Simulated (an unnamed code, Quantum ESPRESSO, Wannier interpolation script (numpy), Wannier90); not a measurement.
# Berry curvature and Hall response of FeCo, part 2 of 4

How large a transverse current does the Berry curvature of FeCo drive, and how does it follow the filling?

Quantum ESPRESSO and Wannier90; PBE, plane waves, spinors with spin–orbit coupling; Wannier interpolation.

So far. Step 2 (SCF on spinors): The run ends ferromagnetic, in the typed pattern.

## (7) Check of the interpolation

Level of this step: PBE plane-wave DFT on spinors with spin-orbit coupling, PseudoDojo norm-conserving fully relativistic potentials; Wannier interpolation (Wannier90).

Before any sum the model is held against the path.

Input file w.win:

```
(the same file with)
geninterp = true
```

Started as:

```sh
OMP_NUM_THREADS=1 postw90.x w > geninterp.out
```

What it wrote:

```text
[excerpt: banners, tables of k-points and intermediate centres left out]
                                    SYSTEM
                                    ------
                              Lattice Vectors (Ang)
                    a_1     2.857000   0.000000   0.000000
                    a_2     0.000000   2.857000   0.000000
                    a_3     0.000000   0.000000   2.857000
                   Unit Cell Volume:      23.32012  (Ang^3)
                        Reciprocal-Space Vectors (Ang^-1)
                    b_1     2.199225   0.000000   0.000000
                    b_2     0.000000   2.199225   0.000000
                    b_3     0.000000   0.000000   2.199225
 *----------------------------------------------------------------------------*
 |   Site       Fractional Coordinate          Cartesian Coordinate (Ang)     |
 +----------------------------------------------------------------------------+
 | fe   1   0.50000   0.50000   0.50000   |    1.42850   1.42850   1.42850    |
 | co   1   0.00000   0.00000   0.00000   |    0.00000   0.00000   0.00000    |
 *----------------------------------------------------------------------------*
 *-------------------------------- POSTW90 -----------------------------------*
 |  Number of Wannier Functions               :                36             |
 |  Number of electrons per state             :                 1             |
 |  Scissor shift applied to conduction bands :             0.000             |
 |  Number of valence bands                   :       not defined             |
 |  Fermi energy (eV)                         :             0.000             |
 |  Output verbosity (1=low, 5=high)          :                 1             |
 |  Timing Level (1=low, 5=high)              :                 1             |
[... cut ...]
 |  Global interpolation k-points defined     :                 F             |
 *----------------------------------------------------------------------------*
 *----------------------------------------------------------------------------*
 *------------------------Generic Band Interpolation--------------------------*
 |  Compute Properties at given k-points      :                 T             |
 |  Calculate band gradients                  :                 F             |
 |  Write data into a single file             :                 T             |
 *----------------------------------------------------------------------------*
 *---------------------------------- K-MESH ----------------------------------*
 +----------------------------------------------------------------------------+
 |                    Distance to Nearest-Neighbour Shells                    |
 |                    ------------------------------------                    |
 |          Shell             Distance (Ang^-1)          Multiplicity         |
 |          -----             -----------------          ------------         |
 +----------------------------------------------------------------------------+
 | The b-vectors are chosen automatically                                     |
 | The following shells are used:                       1                     |
 +----------------------------------------------------------------------------+
 |                        Shell   # Nearest-Neighbours                        |
 |                        -----   --------------------                        |
 |                          1               6                                 |
 +----------------------------------------------------------------------------+
 | Completeness relation is fully satisfied [Eq. (B1), PRB 56, 12847 (1997)]  |
 +----------------------------------------------------------------------------+
 |                  b_k Vectors (Ang^-1) and Weights (Ang^2)                  |
 |                  ----------------------------------------                  |
 |            No.         b_k(x)      b_k(y)      b_k(z)        w_b           |
 |            ---        --------------------------------     --------        |
 +----------------------------------------------------------------------------+
 |                           b_k Directions (Ang^-1)                          |
 |                           -----------------------                          |
 |            No.           x           y           z                         |
 |            ---        --------------------------------                     |
 +----------------------------------------------------------------------------+
 Reading restart information from file w.chk :
 written on   at 19:49:33 ... done
 *---------------------------------------------------------------------------*
 |                      Generic Band Interpolation routines                  |
 *---------------------------------------------------------------------------*
 |                                All done.                                  |
 *---------------------------------------------------------------------------*
 *===========================================================================*
 *===========================================================================*
 All done: postw90 exiting
```

Wannier model against the run's bands. The electronic bands at the labelled points (eV, zero at the Fermi level; # counts the bands kept):

```
  point    #14    #15    #16    #17    #18    #19    #20    #21
      Γ  -1.12  -1.11  -1.06  -1.02   0.82   0.83   1.51   1.55
halfway  -1.39  -1.19  -1.19  -0.84   0.18   0.58   0.59   1.03
      X  -1.16  -1.14  -1.12  -0.99  -0.86  -0.38  -0.27  -0.27
halfway  -1.62  -1.30  -1.27  -0.66  -0.53   0.20   0.25   1.14
      M  -0.82  -0.33  -0.33  -0.31  -0.31   0.50   0.56   0.84
halfway  -1.73  -1.46  -0.96  -0.95   0.05   0.39   0.51   0.90
      Γ  -1.12  -1.11  -1.06  -1.02   0.82   0.83   1.51   1.55
halfway  -1.95  -1.67  -1.66  -1.04   0.73   0.75   0.93   0.94
      R  -2.00  -1.97  -1.97   0.61   0.61   1.58   1.58   8.60
halfway  -1.84  -1.79  -1.75   0.45   0.66   0.71   1.04   1.11
      X  -1.16  -1.14  -1.12  -0.99  -0.86  -0.38  -0.27  -0.27
```

The same for DFT:

```
point    #14    #15    #16    #17    #18    #19    #20    #21
    Γ  -1.12  -1.11  -1.06  -1.02   0.82   0.83   1.51   1.55
    X  -1.16  -1.14  -1.12  -1.00  -0.86  -0.38  -0.27  -0.27
    M  -0.82  -0.31  -0.31  -0.29  -0.29   0.51   0.56   0.84
    Γ  -1.12  -1.11  -1.06  -1.02   0.82   0.83   1.51   1.55
    R  -2.01  -1.98  -1.97   0.61   0.61   1.58   1.58   7.38
    X  -1.16  -1.14  -1.12  -1.00  -0.86  -0.38  -0.27  -0.27
```

This step gave:

```
miss along the path near the Fermi energy, r.m.s.  : 0.0079 eV
miss along the path near the Fermi energy, largest : 0.0862 eV
```

## (8) Hall conductivity by postw90

postw90 sums the same curvature point by point at zero temperature, here on a coarse mesh as a check of size and sign.

Input file w.win:

```
(the same file with)
berry = true
berry_task = ahc
berry_kmesh = 20 20 20
berry_curv_adpt_kmesh = 3
berry_curv_adpt_kmesh_thresh = 50
fermi_energy_min = 17.4146
fermi_energy_max = 19.4146
fermi_energy_step = 0.1
```

Started as:

```sh
OMP_NUM_THREADS=1 mpirun -n 4 postw90.x w > ahc.out
```

What it wrote:

```text
[excerpt: banners, tables of k-points and intermediate centres left out]
                                    SYSTEM
                                    ------
                              Lattice Vectors (Ang)
                    a_1     2.857000   0.000000   0.000000
                    a_2     0.000000   2.857000   0.000000
                    a_3     0.000000   0.000000   2.857000
                   Unit Cell Volume:      23.32012  (Ang^3)
                        Reciprocal-Space Vectors (Ang^-1)
                    b_1     2.199225   0.000000   0.000000
                    b_2     0.000000   2.199225   0.000000
                    b_3     0.000000   0.000000   2.199225
 *----------------------------------------------------------------------------*
 |   Site       Fractional Coordinate          Cartesian Coordinate (Ang)     |
 +----------------------------------------------------------------------------+
 | fe   1   0.50000   0.50000   0.50000   |    1.42850   1.42850   1.42850    |
 | co   1   0.00000   0.00000   0.00000   |    0.00000   0.00000   0.00000    |
 *----------------------------------------------------------------------------*
 *-------------------------------- POSTW90 -----------------------------------*
 |  Number of Wannier Functions               :                36             |
 |  Number of electrons per state             :                 1             |
 |  Scissor shift applied to conduction bands :             0.000             |
 |  Number of valence bands                   :       not defined             |
 |  Fermi energy     :      21 steps from   17.415 to   19.415 eV             |
 |  Output verbosity (1=low, 5=high)          :                 1             |
 |  Timing Level (1=low, 5=high)              :                 1             |
[... cut ...]
 ==========    -0.0000     0.0000  -130.9671
 Fermi energy (ev):   18.4146
  Points triggering refinement:   40( 0.50%)
 AHC (S/cm)       x          y          z
 ==========    -0.0000    -0.0000  -212.6152
 Fermi energy (ev):   18.5146
  Points triggering refinement:   48( 0.60%)
 AHC (S/cm)       x          y          z
 ==========    -0.0000     0.0000  -139.8498
 Fermi energy (ev):   18.6146
  Points triggering refinement:   32( 0.40%)
 AHC (S/cm)       x          y          z
 ==========    -0.0000     0.0000    20.8229
 Fermi energy (ev):   18.7146
  Points triggering refinement:  116( 1.45%)
 AHC (S/cm)       x          y          z
 ==========    -0.0000    -0.0000    -6.2302
 Fermi energy (ev):   18.8146
  Points triggering refinement:   72( 0.90%)
 AHC (S/cm)       x          y          z
 ==========    -0.0000    -0.0000  -253.0664
 Fermi energy (ev):   18.9146
  Points triggering refinement:  112( 1.40%)
 AHC (S/cm)       x          y          z
 ==========     0.0000     0.0000  2547.2140
 Fermi energy (ev):   19.0146
  Points triggering refinement:    8( 0.10%)
 AHC (S/cm)       x          y          z
 ==========    -0.0000     0.0000  -206.1656
 Fermi energy (ev):   19.1146
  Points triggering refinement:  104( 1.30%)
 AHC (S/cm)       x          y          z
 ==========     0.0001    -0.0000  -120.5245
 Fermi energy (ev):   19.2146
  Points triggering refinement:  152( 1.90%)
 AHC (S/cm)       x          y          z
 ==========     0.0000     0.0000  1264.9300
 Fermi energy (ev):   19.3146
  Points triggering refinement:   32( 0.40%)
 AHC (S/cm)       x          y          z
 ==========    -0.0000    -0.0000   438.7958
 Fermi energy (ev):   19.4146
  Points triggering refinement:   56( 0.70%)
 AHC (S/cm)       x          y          z
 ==========     0.0000    -0.0000   205.2306
 *===========================================================================*
 *===========================================================================*
 All done: postw90 exiting
```

T = 0 K, mesh [20, 20, 20]. Anomalous Hall conductivity, xy against shift of the Fermi energy, zero at the Fermi energy typed for the model:

```
shift of the Fermi energy (eV)  anomalous Hall conductivity, xy (S/cm)
                        -1.000                                    -435
                        -0.900                                    -196
                        -0.800                                    -182
                        -0.700                                   -89.8
                        -0.600                                   -75.8
                        -0.500                                    -132
                        -0.400                                   -93.5
                        -0.300                                   -63.8
                        -0.200                                    -174
                        -0.100                                    -131
                         0.000                                    -213
                         0.100                                    -140
                         0.200                                    20.8
                         0.300                                    -6.2
                         0.400                                    -253
                         0.500                                    2547
                         0.600                                    -206
                         0.700                                    -120
                         0.800                                    1265
                         0.900                                     439
                         1.000                                     205
```

The scan is centred on the Fermi energy typed for the model. At zero temperature and on this coarse mesh it is a rough check: at zero shift it gives (0, 0, -213) S/cm, and the dense sum at 300 K, made further on, gives (0, 0, -269).

(Part 2 of 4 ends here.)

[Logs and program files are shortened in this print: banners, set-up blocks, solver, clock and traceback lines can be left out without a mark of their own.]

[Logs are printed without paths, hosts, clocks, repeated set-up lines and the standing remarks that a program may print on its own settings, such as how far it seeks lower states.]

[Hosts, paths, dates, database ids (printed as entryN), source tags and the programs' standing remarks are cut or masked in the printed files.]

[Where a cell is said to come from a database of computed structures, the database is the Materials Project.]

[Lattice constants of own cells that a recipe calls measured were typed without a cited source.]

[This study's Quantum ESPRESSO runs used version 7.5.]
